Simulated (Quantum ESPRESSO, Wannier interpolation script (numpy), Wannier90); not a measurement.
# Strain and the Hall conductivities of TaN, part 2 of 2

How sensitive is the Hall response of TaN to the lattice?

Quantum ESPRESSO and Wannier90; PBE, plane waves, spinors with spin–orbit coupling; Wannier interpolation.

So far. Step 2 (The state with spin–orbit coupling, Quantum ESPRESSO): The run, held to time reversal, converged; its Fermi energy lies at 22.26 eV on this program's zero. Step 7 (Self-consistent run, Quantum ESPRESSO): The run, held to time reversal, converged; its Fermi energy lies at 22.22 eV on this program's zero.

**8. Wannier90**

Level of this step: PBE plane-wave DFT on spinors with spin-orbit coupling, PseudoDojo norm-conserving fully relativistic potentials; Wannier functions (Wannier90).

Wannier90 is run for this member, with no localisation steps.

w.win

```
num_wann = 20
num_bands = 32
exclude_bands = 1-8
dis_win_max = 45.51
dis_froz_max = 25.22
dis_num_iter = 100
dis_conv_tol = 1e-7
dis_mix_ratio = 0.8
num_iter = 0
conv_tol = 1e-6
conv_window = 4
num_print_cycles = 50
guiding_centres = true
spinors = true
spn_formatted = true
write_u_matrices = true
begin projections
f=0.500000,0.500000,0.500000:s;d
f=0.000000,0.000000,0.000000:s;p
end projections
begin unit_cell_cart
ang
 0.00000000 2.22393256 2.09184000
 2.22393256 0.00000000 2.09184000
 2.22393256 2.22393256 0.00000000
end unit_cell_cart
begin atoms_frac
Ta 0.50000000 0.50000000 0.50000000
N 0.00000000 0.00000000 0.00000000
end atoms_frac
mp_grid = 5 5 5
begin kpoints
 0.0000000000 0.0000000000 0.0000000000
 0.0000000000 0.0000000000 0.2000000000
 0.0000000000 0.0000000000 0.4000000000
 ... (the rest of the uniform mesh)
end kpoints
```

On the command line:

```console
> OMP_NUM_THREADS=1 mpirun -n 4 wannier90.x w > wannier90.out
```

Output:

```text
[excerpt: banners, tables of k-points and intermediate centres left out]
                                    SYSTEM
                                    ------
                              Lattice Vectors (Ang)
                    a_1     0.000000   2.223933   2.091840
                    a_2     2.223933   0.000000   2.091840
                    a_3     2.223933   2.223933   0.000000
                   Unit Cell Volume:      20.69196  (Ang^3)
                        Reciprocal-Space Vectors (Ang^-1)
                    b_1    -1.412629   1.412629   1.501832
[...]
 All done: wannier90 exiting
```

Hardware: 4 MPI ranks of Intel Xeon Platinum 8375C at 2.90GHz (Ice Lake), shared host.

This step gave:

| Item | Value |
| --- | --- |
| gauge-invariant spread | 20.67 Å² |
| diagonal spread | 0.001224 Å² |
| off-diagonal spread | 3.915 Å² |
| total spread | 24.59 Å² |

Interpolated by postw90 (geninterp) along a path through the zone, the model misses the run's bands near the Fermi energy by 70 meV r.m.s. (307 meV at most).

**9. Sums over the zone**

The same sums are made on Wannier90's model.

berry.in

```
seed = w
model = wannier90
reduce_mesh = true
fermi_energy = 22.22025
temperature = 300
threads = 4
electrons = 10
meshes = 30 30 30  65 65 65  100 100 100
outer_window = 2.92 45.51
frozen_window = 2.92 25.22
broadening = 0.1
```

On the command line:

```console
> python berry.py berry.in
```

Output:

```text
Wannier interpolation of Berry-phase quantities

 bands 32, functions 20, k-points 125 (5 5 5), neighbours 12
 states in the outer window: 22 to 30; frozen: 12 to 20
 subspace: Omega_I = 20.6712 A^2 [...]; least singular value of the projections 2.13e-01; [...]; share on the trial orbitals 0.9786
 total spread 24.5879 A^2
   n      centre (A)                     spread (A^2)
   1    2.2239    2.2239    2.0918     2.4917
   2    2.2239    2.2239    2.0918     2.4917
   3    2.2239    2.2239    2.0918     1.0120
   4    2.2239    2.2239    2.0918     1.0120
   5    2.2239    2.2239    2.0918     1.5486
   6    2.2239    2.2239    2.0918     1.5486
[...]
sums are averaged over 32 operations of the point group (16 with time reversal)
 Fermi level of the model for 10 electrons at 300 K: 22.2364 eV (+16 meV from the typed one)
 model ready after 5 s

 anomalous Hall conductivity at the Fermi level (S/cm)
   mesh            T = 0: yz          zx          xy    |  T: yz          zx          xy       seconds   points summed
   30   30   30          0.0         0.0         0.0  |         0.0         0.0         0.0       7.7     27000
   65   65   65          0.0         0.0         0.0  |         0.0         0.0         0.0      11.2     24500
  100  100  100          0.0         0.0         0.0  |         0.0         0.0         0.0      27.4     80125
 mesh 30 30 30: spin Hall z:xy x:yz y:zx    -547.6    -312.7    -286.5; orbital     415.8     909.8     -95.3; Nernst   0.000   0.000   0.000
 mesh 65 65 65: spin Hall z:xy x:yz y:zx    -539.0    -301.2    -279.2; orbital     416.5     914.6     -97.3; Nernst   0.000   0.000   0.000
 mesh 100 100 100: spin Hall z:xy x:yz y:zx    -540.2    -302.2    -278.8; orbital     431.4     913.0    -113.8; Nernst   0.000   0.000   0.000
 largest part removed by the averaging on the shifted mesh 30 30 30 (noise of model and mesh): ahc 0, shc 21, ohc 58

 at the Fermi level, T = 300 K: states below 9.999, density of states 0.781 /eV a cell
[...]
plasma energies xx yy zz (eV):   10.314   10.314   11.803
[...]
spin Hall conductivity ((hbar/e) S/cm); rows current, columns field
   x         0.0        0.0        0.0
             0.0        0.0     -302.2
             0.0      278.8        0.0
   y         0.0        0.0      302.2
             0.0        0.0        0.0
          -278.8        0.0        0.0
   z         0.0     -540.2        0.0
           540.2        0.0        0.0
             0.0        0.0        0.0
 orbital (atom-centred) Hall conductivity ((hbar/e) S/cm); rows current, columns field
   x         0.0        0.0        0.0
             0.0        0.0      913.0
             0.0      113.8        0.0
   y         0.0        0.0     -913.0
             0.0        0.0        0.0
          -113.8        0.0        0.0
   z         0.0      431.4        0.0
          -431.4        0.0        0.0
             0.0        0.0        0.0
[...]
done after 51 s
```

Wall time 52 s (4 threads); peak memory 0.23 GiB; 3.1 min of CPU time.

The model misses the run's bands near the Fermi energy by more than 50 meV r.m.s. or 400 meV, so its sums are not taken as properties.

This step gave:

```
least singular value of the projections            : 0.2130
miss along the path near the Fermi energy, r.m.s.  : 0.07 eV
miss along the path near the Fermi energy, largest : 0.3074 eV
```

**10. Results**

```yaml
comparison: none obtained
```

**Reading.** Fewer than two runs gave values that stand (unstrained: the model missed its limits, axial strain -0.040: the model missed its limits, axial strain -0.020: the model missed its limits, axial strain +0.020: the model missed its limits and axial strain +0.040: the model missed its limits), so the series gives no comparison.

[Logs and program files are shortened in this print: banners, set-up blocks, solver, clock and traceback lines can be left out without a mark of their own.]

[Logs are printed without paths, hosts, clocks, repeated set-up lines and the standing remarks that a program may print on its own settings, such as how far it seeks lower states.]

[Hosts, paths, dates, database ids (printed as entryN), source tags and the programs' standing remarks are cut or masked in the printed files.]

[Where a cell is said to come from a database of computed structures, the database is the Materials Project.]

[Lattice constants of own cells that a recipe calls measured were typed without a cited source.]

[This study's Quantum ESPRESSO runs used version 7.5.]
